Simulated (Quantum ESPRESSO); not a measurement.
**PrSn3: which magnetic order is lowest**

Aim: find out which collinear order of PrSn3 costs least.

Main program and level: Quantum ESPRESSO 7.5; PBE; plane waves with SSSP 1.3 efficiency PBE potentials, no spin-orbit coupling.

**1. The structure**

It takes space group Pm-3m (No. 221, cubic). The conventional cell has a = 4.716 Å, b = 4.716 Å, c = 4.716 Å, α = 90.00°, β = 90.00°, γ = 90.00°. Nearest to Pr lie 12 Sn at 3.33 Å. Nearest to Sn lie 4 Pr at 3.33 Å and 8 Sn at 3.33 Å. Farther neighbours are not listed.

The cell comes from the Crystallography Open Database.

**2. Run 1 (ferro +)**

The signs are those of the starting moments on the seeded atoms, the atoms that are given a moment.

ASE passes magmoms on as starting_magnetization. pw.x reads values of 1 or more as Bohr magnetons; where all are smaller, it reads them as fractions of the valence charge.

pw.py

```python
from ase import Atoms
from ase.calculators.espresso import Espresso, EspressoProfile

atoms = Atoms(['Pr', 'Sn', 'Sn', 'Sn'],
    cell=[[4.716, 0.0, 0.0],
         [0.0, 4.716, 0.0],
         [0.0, 0.0, 4.716]],
    scaled_positions=[[0.0, 0.0, 0.0],
         [0.0, 0.5, 0.5],
         [0.5, 0.0, 0.5],
         [0.5, 0.5, 0.0]],
    pbc=True,
    magmoms=[2.0, 0.0, 0.0, 0.0])
input_data = {
    'control': {'calculation': 'scf', 'prefix': 'pwscf', 'outdir': './tmp', 'disk_io': 'nowf'},
    'system': {'ecutwfc': 60.0, 'ecutrho': 480.0, 'nbnd': 38, 'occupations': 'smearing', 'smearing': 'fd', 'degauss': 0.00734986, 'nspin': 2},
    'electrons': {'conv_thr': 8e-09, 'electron_maxstep': 150, 'mixing_beta': 0.3},
}
atoms.calc = Espresso(
    profile=EspressoProfile(command='mpirun -n 4 pw.x -nk 4', pseudo_dir='pseudo'),
    pseudopotentials={'Pr': 'Pr.paw.z_13.atompaw.wentzcovitch.v1.2.upf', 'Sn': 'Sn_pbe_v1.uspp.F.UPF'},
    input_data=input_data,
    kpts=(6, 6, 6),
    koffset=(0, 0, 0))
atoms.get_potential_energy()
energy = atoms.calc.results['free_energy']
print(f'free energy: {energy:.6f} eV')
print('site moments (muB):', atoms.get_magnetic_moments().round(3))
```

The run is started by

```
$ OMP_NUM_THREADS=1 python3 pw.py > pw.log
```

Output:

```text
free energy: -13581.603910 eV
site moments (muB): [2.112 0.009 0.009 0.009]

--- espresso.pwo ---
Program PWSCF v.7.5 starts

Warning: card &CELL ignored
Warning: card &FCP ignored
Warning: card &RISM ignored

     file Pr.paw.z_13.atompaw.wentzcovitch.v1.2.upf: wavefunction(s)  6S 0P 5D 0D 0F renormalized
     Message from routine setup:
     using ibrav=0 with symmetry is DISCOURAGED, use correct ibrav instead

     K-points division:     npool     =       4
     Subspace diagonalization in iterative solution of the eigenvalue problem:

     G-vector sticks info
     --------------------
     sticks:   dense  smooth     PW     G-vecs:    dense   smooth      PW
     Sum        3041    1513    437               125711    44299    6979

     Using Slab Decomposition

     bravais-lattice index     =            0
     lattice parameter (alat)  =       8.9119  a.u.
     unit-cell volume          =     707.8121 (a.u.)^3
     number of atoms/cell      =            4
     number of atomic types    =            2
     number of electrons       =        55.00
     number of Kohn-Sham states=           38
     kinetic-energy cutoff     =      60.0000  Ry
     charge density cutoff     =     480.0000  Ry
     scf convergence threshold =      8.0E-09
     mixing beta               =       0.3000
     number of iterations used =            8  plain     mixing
     Exchange-correlation= SLA  PW   PBE  PBE
                           (   1   4   3   4   0   0   0)

     celldm(1)=   8.911948  celldm(2)=   0.000000  celldm(3)=   0.000000
     celldm(4)=   0.000000  celldm(5)=   0.000000  celldm(6)=   0.000000

     crystal axes: (cart. coord. in units of alat)
               a(1) = (   1.000000   0.000000   0.000000 )
               a(2) = (   0.000000   1.000000   0.000000 )
               a(3) = (   0.000000   0.000000   1.000000 )

     reciprocal axes: (cart. coord. in units 2 pi/alat)
               b(1) = (  1.000000  0.000000  0.000000 )
               b(2) = (  0.000000  1.000000  0.000000 )
               b(3) = (  0.000000  0.000000  1.000000 )

     PseudoPot. # 1 for Pr read from file:
     Pr.paw.z_13.atompaw.wentzcovitch.v1.2.upf
     Pseudo is Projector augmented-wave + core cor, Zval = 13.0
     Generated using ATOMPAW code
     Shape of augmentation charge: BESSEL
     Using radial grid of 1103 points,  8 beta functions with:
                l(1) =   0
                l(2) =   0
                l(3) =   1
                l(4) =   1
                l(5) =   2
                l(6) =   2
                l(7) =   3
                l(8) =   3
     Q(r) pseudized with 0 coefficients

     PseudoPot. # 2 for Sn read from file:
     Sn_pbe_v1.uspp.F.UPF
     Pseudo is Ultrasoft + core correction, Zval = 14.0
     Generated by new atomic code, or converted to UPF format
     Using radial grid of  891 points,  6 beta functions with:
                l(1) =   0
                l(2) =   0
                l(3) =   1
                l(4) =   1
                l(5) =   2
                l(6) =   2
     Q(r) pseudized with  6 coefficients,  rinner =    1.200   1.200   1.200
                                                       1.200   1.200

     atomic species   valence    mass     pseudopotential
     Pr               13.00   140.90766     Pr( 1.00)
     Sn               14.00   118.71000     Sn( 1.00)

     Starting magnetic structure
     atomic species   magnetization
     Pr              0.154
     Sn              0.000

     48 Sym. Ops., with inversion, found

   Cartesian axes

     site n.     atom                  positions (alat units)
         1        Pr     tau(   1) = (   0.0000000   0.0000000   0.0000000  )
         2        Sn     tau(   2) = (   0.0000000   0.5000000   0.5000000  )
         3        Sn     tau(   3) = (   0.5000000   0.0000000   0.5000000  )
         4        Sn     tau(   4) = (   0.5000000   0.5000000   0.0000000  )

     number of k points=    20  Fermi-Dirac smearing, width (Ry)=  0.0073
                       cart. coord. in units 2pi/alat
        k(    1) = (   0.0000000   0.0000000   0.0000000), wk =   0.0046296
        k(    2) = (   0.0000000   0.0000000   0.1666667), wk =   0.0277778
        k(    3) = (   0.0000000   0.0000000   0.3333333), wk =   0.0277778
        k(    4) = (   0.0000000   0.0000000  -0.5000000), wk =   0.0138889
        k(    5) = (   0.0000000   0.1666667   0.1666667), wk =   0.0555556
        [... 15 further k-points ...]

     Dense  grid:   125711 G-vectors     FFT dimensions: (  64,  64,  64)

     Smooth grid:    44299 G-vectors     FFT dimensions: (  45,  45,  45)

     Generating pointlists ...
     new r_m :   0.2917 (alat units)  2.5995 (a.u.) for type    1
     new r_m :   0.2917 (alat units)  2.5995 (a.u.) for type    2

     Initial potential from superposition of free atoms

     starting charge      51.9924, renormalised to      55.0000
     Starting wfcs are   59 randomized atomic wfcs
     Checking if some PAW data can be deallocated...

     Self-consistent Calculation

     iteration #  1     ecut=    60.00 Ry     beta= 0.30
     Davidson diagonalization with overlap
     ethr =  1.00E-02,  avg # of iterations =  2.5

     total energy              =    -997.38185413 Ry
     estimated scf accuracy    <       4.08545483 Ry

     total magnetization       =     0.45 Bohr mag/cell
     absolute magnetization    =     0.50 Bohr mag/cell

     iteration #  2     ecut=    60.00 Ry     beta= 0.30
     Davidson diagonalization with overlap
     ethr =  7.43E-03,  avg # of iterations =  2.9

     total energy              =    -994.25565371 Ry
     estimated scf accuracy    <      64.79354634 Ry

     total magnetization       =     1.59 Bohr mag/cell
     absolute magnetization    =     1.59 Bohr mag/cell

     iteration #  3     ecut=    60.00 Ry     beta= 0.30
     Davidson diagonalization with overlap
     ethr =  7.43E-03,  avg # of iterations =  2.0

     total energy              =    -998.17246124 Ry
     estimated scf accuracy    <       2.59088144 Ry

     total magnetization       =     0.20 Bohr mag/cell
     absolute magnetization    =     0.32 Bohr mag/cell

     [... further iterations left out ...]

     iteration # 27     ecut=    60.00 Ry     beta= 0.30
     Davidson diagonalization with overlap
     ethr =  1.98E-08,  avg # of iterations =  2.4

     total energy              =    -998.22956251 Ry
     estimated scf accuracy    <       0.00000113 Ry

     total magnetization       =     2.27 Bohr mag/cell
     absolute magnetization    =     2.30 Bohr mag/cell

     iteration # 28     ecut=    60.00 Ry     beta= 0.30
     Davidson diagonalization with overlap
     ethr =  2.05E-09,  avg # of iterations =  3.7

     total energy              =    -998.22956235 Ry
     estimated scf accuracy    <       0.00000026 Ry

     total magnetization       =     2.27 Bohr mag/cell
     absolute magnetization    =     2.30 Bohr mag/cell

     iteration # 29     ecut=    60.00 Ry     beta= 0.30
     Davidson diagonalization with overlap
     ethr =  4.81E-10,  avg # of iterations =  4.0

     total energy              =    -998.22956265 Ry
     estimated scf accuracy    <       0.00000004 Ry

     total magnetization       =     2.27 Bohr mag/cell
     absolute magnetization    =     2.30 Bohr mag/cell

     iteration # 30     ecut=    60.00 Ry     beta= 0.30
     Davidson diagonalization with overlap
     ethr =  6.37E-11,  avg # of iterations =  4.5

     Magnetic moment per site  (integrated on atomic sphere of radius R)
     atom   1 (R=0.292)  charge= 10.9699  magn=  2.1116
     atom   2 (R=0.292)  charge= 12.7692  magn=  0.0090
     atom   3 (R=0.292)  charge= 12.7692  magn=  0.0090
     atom   4 (R=0.292)  charge= 12.7692  magn=  0.0090

     End of self-consistent calculation

     [... lines left out ...]
     the Fermi energy is    12.6257 ev

!    total energy              =    -998.22956282 Ry
     estimated scf accuracy    <          3.6E-09 Ry
     smearing contrib. (-TS)   =      -0.02477482 Ry
     internal energy E=F+TS    =    -998.20478800 Ry

     The total energy is F=E-TS. E is the sum of the following terms:
     one-electron contribution =    -157.20887869 Ry
     hartree contribution      =     122.79354740 Ry
     xc contribution           =    -155.04218950 Ry
     ewald contribution        =    -389.25191982 Ry
     one-center paw contrib.   =    -419.49534739 Ry

     total magnetization       =     2.27 Bohr mag/cell
     absolute magnetization    =     2.30 Bohr mag/cell

     convergence has been achieved in  30 iterations

=------------------------------------------------------------------------------=
   JOB DONE.
=------------------------------------------------------------------------------=
```

Elapsed: 3.5 min, on 4 MPI ranks of Arm Neoverse V1, shared host; peak memory 1.8 GiB; 14 min of CPU time.

Spin moment in the atom's sphere by atom:

| atom | spin moment in the atom's sphere (μB) |
| --- | --- |
| Pr1 | 2.11 |
| Sn2 | 0.01 |
| Sn3 | 0.01 |
| Sn4 | 0.01 |

This step gave:

| Property | Result |
| --- | --- |
| smearing term TS | 0.3371 eV |
| magnetization | 2.266 μB |
| absolute magnetization | 2.303 μB |
| final state | ferromagnetic |

**3. Start 2: antiferro q=(1/2,1/2,1/2) +−**

The cell is doubled to 8 atoms to hold this order. The wavevector q is in fractions of the reciprocal vectors of the crystal's primitive cell, as the cells of these inputs are built from it; moments change sign between cells as cos(2π q·R).

pw.py

```python
from ase import Atoms
from ase.calculators.espresso import Espresso, EspressoProfile

atoms = Atoms(['Pr', 'Pr', 'Sn', 'Sn', 'Sn', 'Sn', 'Sn', 'Sn'],
    cell=[[9.432, 0.0, 0.0],
         [4.716, 4.716, 0.0],
         [4.716, 0.0, 4.716]],
    scaled_positions=[[0.0, 0.0, 0.0],
         [0.5, 0.0, 0.0],
         [0.5, 0.5, 0.5],
         [0.0, 0.5, 0.5],
         [0.0, 0.0, 0.5],
         [0.5, 0.0, 0.5],
         [0.0, 0.5, 0.0],
         [0.5, 0.5, 0.0]],
    pbc=True,
    magmoms=[2.0, -2.0, 0.0, 0.0, 0.0, 0.0, 0.0, 0.0])
input_data = {
    'control': {'calculation': 'scf', 'prefix': 'pwscf', 'outdir': './tmp', 'disk_io': 'nowf'},
    'system': {'ecutwfc': 60.0, 'ecutrho': 480.0, 'nbnd': 69, 'occupations': 'smearing', 'smearing': 'fd', 'degauss': 0.00734986, 'nspin': 2},
    'electrons': {'conv_thr': 1.6e-08, 'electron_maxstep': 150, 'mixing_beta': 0.3},
}
atoms.calc = Espresso(
    profile=EspressoProfile(command='mpirun -n 4 pw.x -nk 4', pseudo_dir='pseudo'),
    pseudopotentials={'Pr': 'Pr.paw.z_13.atompaw.wentzcovitch.v1.2.upf', 'Sn': 'Sn_pbe_v1.uspp.F.UPF'},
    input_data=input_data,
    kpts=(3, 6, 6),
    koffset=(0, 0, 0))
atoms.get_potential_energy()
energy = atoms.calc.results['free_energy']
print(f'free energy: {energy:.6f} eV')
print('site moments (muB):', atoms.get_magnetic_moments().round(3))
```

The run is started by

```
$ OMP_NUM_THREADS=1 python3 pw.py > pw.log
```

Output:

```text
     [... lines left out ...]
--- espresso.pwo ---
Program PWSCF v.7.5 starts
     [... lines left out ...]
     number of atoms/cell      =            8
     [... lines left out ...]
     number of electrons       =       110.00
     number of Kohn-Sham states=           69
     kinetic-energy cutoff     =      60.0000  Ry
     charge density cutoff     =     480.0000  Ry
     scf convergence threshold =      1.6E-08
     [... lines left out ...]
     48 Sym. Ops., with inversion, found
     [... lines left out ...]
     number of k points=    10  Fermi-Dirac smearing, width (Ry)=  0.0073
     [... lines left out ...]
     iteration # 80     ecut=    60.00 Ry     beta= 0.30
     [... lines left out ...]
[key lines of the parts left out:]
total energy              =   -1996.46810695 Ry
total magnetization       =    -0.13 Bohr mag/cell
```

The job ended after 29 min (4 MPI ranks; peak memory 3.5 GiB).

Residual by cycle:

cycle, log10 residual and a bar from the least value:
```
        1        2.0 ##############################
        8        2.1 ##############################
       15        0.0 ####################
       22        1.1 #########################
       29       -1.5 #############
       36       -2.8 #######
       44       -2.8 #######
       51       -4.2 #
       58       -4.5 
       65       -3.7 ###
       72       -4.2 #
       79       -4.2 #
```

The run was cut off at its time limit.

After 79 cycles the residual stands at 5.9e-5.

**4. Run 3 (antiferro q=(0,0,1/2) +−)**

The cell is doubled to 8 atoms to hold this order.

pw.py, as its differences from that of step 3:

```diff
@@ -4,13 +4,13 @@
 atoms = Atoms(['Pr', 'Pr', 'Sn', 'Sn', 'Sn', 'Sn', 'Sn', 'Sn'],
-    cell=[[9.432, 0.0, 0.0],
-         [4.716, 4.716, 0.0],
-         [4.716, 0.0, 4.716]],
+    cell=[[4.716, 0.0, 0.0],
+         [0.0, 4.716, 0.0],
+         [0.0, 0.0, 9.432]],
     scaled_positions=[[0.0, 0.0, 0.0],
-         [0.5, 0.0, 0.0],
-         [0.5, 0.5, 0.5],
-         [0.0, 0.5, 0.5],
          [0.0, 0.0, 0.5],
-         [0.5, 0.0, 0.5],
-         [0.0, 0.5, 0.0],
-         [0.5, 0.5, 0.0]],
+         [0.0, 0.5, 0.25],
+         [0.0, 0.5, 0.75],
+         [0.5, 0.0, 0.25],
+         [0.5, 0.0, 0.75],
+         [0.5, 0.5, 0.0],
+         [0.5, 0.5, 0.5]],
     pbc=True,
@@ -26,3 +26,3 @@
     input_data=input_data,
-    kpts=(3, 6, 6),
+    kpts=(6, 6, 3),
     koffset=(0, 0, 0))
```

The run is started by

```
$ OMP_NUM_THREADS=1 python3 pw.py > pw.log
```

Output:

```text
     [... lines left out ...]
--- espresso.pwo ---
Program PWSCF v.7.5 starts
     [... lines left out ...]
     number of atoms/cell      =            8
     [... lines left out ...]
     number of electrons       =       110.00
     number of Kohn-Sham states=           69
     kinetic-energy cutoff     =      60.0000  Ry
     charge density cutoff     =     480.0000  Ry
     scf convergence threshold =      1.6E-08
     [... lines left out ...]
     16 Sym. Ops., with inversion, found
     [... lines left out ...]
     number of k points=    20  Fermi-Dirac smearing, width (Ry)=  0.0073
     [... lines left out ...]
     iteration # 58     ecut=    60.00 Ry     beta= 0.30
     [... lines left out ...]
[key lines of the parts left out:]
total energy              =   -1996.47368663 Ry
total magnetization       =     0.06 Bohr mag/cell
```

Elapsed: 25 min, on 4 MPI ranks; peak memory 3.6 GiB.

Residual by cycle:

cycle, log10 residual and a bar from the least value:
```
        1        2.0 #############################
        6        1.7 ###########################
       11        2.2 ##############################
       16        1.7 ###########################
       21        0.7 ######################
       26        0.9 #######################
       32        0.2 ###################
       37       -3.2 ##
       42       -2.3 ######
       47       -2.0 #######
       52       -3.5 
       57       -2.0 #######
```

The run was cut off at its time limit.

After 57 cycles the residual stands at 0.0091.

**5. Start 4: antiferro q=(0,1/2,1/2) +−**

This order needs a doubled cell of 8 atoms.

pw.py, as its differences from that of step 4:

```diff
@@ -5,12 +5,12 @@
     cell=[[4.716, 0.0, 0.0],
-         [0.0, 4.716, 0.0],
-         [0.0, 0.0, 9.432]],
+         [0.0, 9.432, 0.0],
+         [0.0, 4.716, 4.716]],
     scaled_positions=[[0.0, 0.0, 0.0],
+         [0.0, 0.5, 0.0],
          [0.0, 0.0, 0.5],
-         [0.0, 0.5, 0.25],
-         [0.0, 0.5, 0.75],
-         [0.5, 0.0, 0.25],
-         [0.5, 0.0, 0.75],
-         [0.5, 0.5, 0.0],
-         [0.5, 0.5, 0.5]],
+         [0.0, 0.5, 0.5],
+         [0.5, 0.75, 0.5],
+         [0.5, 0.25, 0.5],
+         [0.5, 0.25, 0.0],
+         [0.5, 0.75, 0.0]],
     pbc=True,
@@ -26,3 +26,3 @@
     input_data=input_data,
-    kpts=(6, 6, 3),
+    kpts=(6, 3, 6),
     koffset=(0, 0, 0))
```

The run is started by

```
$ OMP_NUM_THREADS=1 python3 pw.py > pw.log
```

Output:

```text
     [... lines left out ...]
--- espresso.pwo ---
Program PWSCF v.7.5 starts
     [... lines left out ...]
     number of atoms/cell      =            8
     [... lines left out ...]
     number of electrons       =       110.00
     number of Kohn-Sham states=           69
     kinetic-energy cutoff     =      60.0000  Ry
     charge density cutoff     =     480.0000  Ry
     scf convergence threshold =      1.6E-08
     [... lines left out ...]
     16 Sym. Ops., with inversion, found
     [... lines left out ...]
     number of k points=    24  Fermi-Dirac smearing, width (Ry)=  0.0073
     [... lines left out ...]
     iteration # 32     ecut=    60.00 Ry     beta= 0.30
     [... lines left out ...]
[key lines of the parts left out:]
total energy              =   -1996.47477654 Ry
total magnetization       =    -0.10 Bohr mag/cell
```

Wall time 17 min (4 MPI ranks); peak memory 3.7 GiB.

Residual by cycle:

cycle, log10 residual and a bar from the least value:
```
        1        2.0 ###########################
        4        2.5 ##############################
        6        1.7 #########################
        9        2.5 ##############################
       12        2.4 #############################
       15        1.3 ######################
       17        1.1 ####################
       20        1.7 #########################
       23        0.0 #############
       26       -1.9 
       28        0.3 ###############
       31       -0.9 #######
```

The run was cut off at its time limit.

After 31 cycles the residual stands at 0.12.

**6. Results**

```json
{
  "state of the parallel start": "ferromagnetic (from ferro +)",
  "largest site moment": "2.11 μB"
}
```

No opposed start converged, so the orders are not ranked. Open 4f shells have many stationary orbital fillings, so the state need not be the lowest, and spin-only moments miss the orbital part. Without a U the 4f states are treated as itinerant, which they seldom are. Energies are free energies at an electronic temperature of 1160 K, which lowers moments and differences where the moments are itinerant.

[Logs and program files are shortened in this print: banners, set-up blocks, solver, clock and traceback lines can be left out without a mark of their own.]

[Logs are printed without paths, hosts, clocks, repeated set-up lines and the standing remarks that a program may print on its own settings, such as how far it seeks lower states.]

[Hosts, paths, dates, database ids (printed as entryN), source tags and the programs' standing remarks are cut or masked in the printed files.]

[Where a cell is said to come from a database of computed structures, the database is the Materials Project.]
